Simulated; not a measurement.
## Support functions against plane waves on P3N5 (Imm2)

Are support functions accurate enough here, and are they any cheaper at this size?

Main program and level: unnamed code; Kohn-Sham DFT, PBE, PAW set soft_1, plane waves and support functions.

## 1. Starting point

The cell holds 96 atoms: 36 P and 60 N. Its edges and angles: a = 7.839 Å, b = 12.872 Å, c = 8.801 Å, α = 90.0°, β = 90.0°, γ = 90.0°. P3N5, space group Imm2, entry of the Crystallography Open Database, 3 x 1 x 2 conventional cells; positions as in the entry.

## 2. Script and output

The script builds the cell with ASE, so the structure can be rebuilt from this text. The 2×1×2 mesh puts more points along the shorter directions, so that along the periodic directions points times cell width come to 12.8 Å or more. A smearing of 0.025 eV is typed, for levels that come near the Fermi level; it changes nothing where a wide gap is open. The PAW files are read from a folder beside the script (unnamed code's set soft_1), and the density starts from superposed atoms. No cutoff is typed, so the potentials' recommended one is used (420 eV). Plane waves come first and serve as the reference; failures are caught so that the loop goes on.

File basis_test.py:

```python
import time
import warnings
import numpy as np
from ase.spacegroup import crystal
import dft as az

warnings.simplefilter("ignore", az.DeckWarning)
u = crystal(['P', 'P', 'N', 'N', 'N'], [[0, 0.3191, 0.542], [0, 0, 0.689], [0.5, 0.3953, 0.4232], [0.5, 0, 0.485], [0, 0.2265, 0.281]],
            spacegroup=44, setting=1, cellpar=[2.6131, 12.8721, 4.4003, 90, 90, 90])
atoms = u.repeat([3, 1, 2])
atoms.wrap()
print(atoms.get_chemical_formula(), "-", len(atoms), "atoms; cell", atoms.cell.cellpar().round(3))

base = (
    az.Crystal.from_ase(atoms)
    .calculation()
    .functional("pbe")
    .pseudopotentials("paw", paw={"folder": "./paw"}, xc_functional="pbe")
    .kpoints(2, 1, 2)
    .occupations("fermi_dirac", width=0.025)
    .forces()
    .band_table()
)
runs = {'plane waves': base}
for level in ['medium']:
    runs[level] = base.eigensolver('support_functions', accuracy=level)
for radius in [2.7, 3.2, 3.7, 4.2]:
    runs[f'R = {radius} A'] = base.eigensolver('support_functions', accuracy='medium', radius=radius)

def gap_of(report):
    e = np.concatenate(report["eigenvalues_ev"]); f = np.concatenate(report["occupations"])
    f = f / f.max()  # a half-filled level counts on both sides, so the gap is then zero
    return e[f > 0.3].max(), e[f < 0.7].min()

rows = []
for name, calc in runs.items():
    start = time.time()
    try:
        r = calc.run(threads=4).report
    except az.DftError as error:
        print(name, 'failed:', str(error)[:110])
        continue
    homo, lumo = gap_of(r)
    rows.append((name, r['free_energy_ev'] / len(atoms), np.array(r['forces_ev_ang']), max(lumo - homo, 0), np.nan, r['n_iterations'], time.time() - start))
    print(name, f"F = {r['free_energy_ev']:.4f} eV, {r['n_iterations']} iterations, {time.time() - start:.0f} s", flush=True)

ref = rows[0]
scale = np.sqrt(np.mean(ref[2] ** 2))
print(f"r.m.s. force of the reference: {scale:.3f} eV/A")
print("       basis  dE (meV/atom)  dF rms (meV/A)  dF (%)  gap (eV)  iter  time (s)")
for name, e, f, gap, p, n, t in rows:
    df = np.sqrt(np.mean((f - ref[2]) ** 2))
    print(f"{str(name):>12s} {1000 * (e - ref[1]):14.2f} {1000 * df:15.2f} {100 * df / scale:7.2f} {gap:9.3f} {n:5d} {t:9.1f}")
```

The run is started by

```console
$ python basis_test.py
```

What it wrote:

```text
N60P36 - 96 atoms; cell [ 7.839 12.872  8.801 90.    90.    90.   ]
plane waves F = -50258.0030 eV, 9 iterations, 28 s
medium F = -50258.2224 eV, 10 iterations, 90 s
R = 2.7 A failed: SCF: the radius of support functions is under 3.18 Å, the least for these sites at the functions' level (scf.e
R = 3.2 A F = -50258.2224 eV, 10 iterations, 82 s
R = 3.7 A F = -50258.2214 eV, 10 iterations, 112 s
R = 4.2 A F = -50258.2212 eV, 10 iterations, 162 s
r.m.s. force of the reference: 1.002 eV/A
       basis  dE (meV/atom)  dF rms (meV/A)  dF (%)  gap (eV)  iter  time (s)
 plane waves           0.00            0.00    0.00     2.334     9      27.6
      medium          -2.29            0.94    0.09     2.333    10      89.6
   R = 3.2 A          -2.29            1.22    0.12     2.333    10      81.5
   R = 3.7 A          -2.28            0.80    0.08     2.334    10     112.3
   R = 4.2 A          -2.27            0.62    0.06     2.334    10     162.4
```

Wall time 7.9 min (4 threads of Arm Neoverse V2, shared host); peak memory 5.2 GiB.

## 3. Outcome

```yaml
reference_run: plane waves, 28 s
r_m_s_force_component_of_the_reference: 1.00 eV/Å
largest_r_m_s_force_difference: 1.22 meV/Å (radius 3.2 Å)
smallest_r_m_s_force_difference: 0.619 meV/Å (radius 4.2 Å)
energy_differences: -2.29 to -2.27 meV/atom
```

In words: The cheapest setting whose forces lie within 1 % of the reference is radius 3.2 Å, at 3.0 times the reference's time. The cell is far from relaxed, so 1 % of its forces is a lenient mark. At 96 atoms, on a shared host, the support-function runs take 3.0 to 5.9 times as long as plane waves; they are meant for larger cells, which this script doesn't test, and these runs keep the full density matrix. Where the grid is fine enough, totals of the two bases differ a little, through their grids or the reference's own cutoff, so differences of energy should be taken within one basis. 1 of the loop's runs failed or was refused, so the table lacks it. Notices that the program raised in these runs, those on memory apart (the script silences some of them): band table not solved further and symmetry auto disabled.

[Logs are printed without paths, hosts, clocks, repeated set-up lines and the standing remarks that a program may print on its own settings, such as how far it seeks lower states.]

[Hosts, paths, dates, database ids (printed as entryN), source tags and the programs' standing remarks are cut or masked in the printed files.]

[Scripts of this kind were picked in part by their result: those with far moves, changed bonds, near-zero gaps or large misses at database cells are mostly left out.]
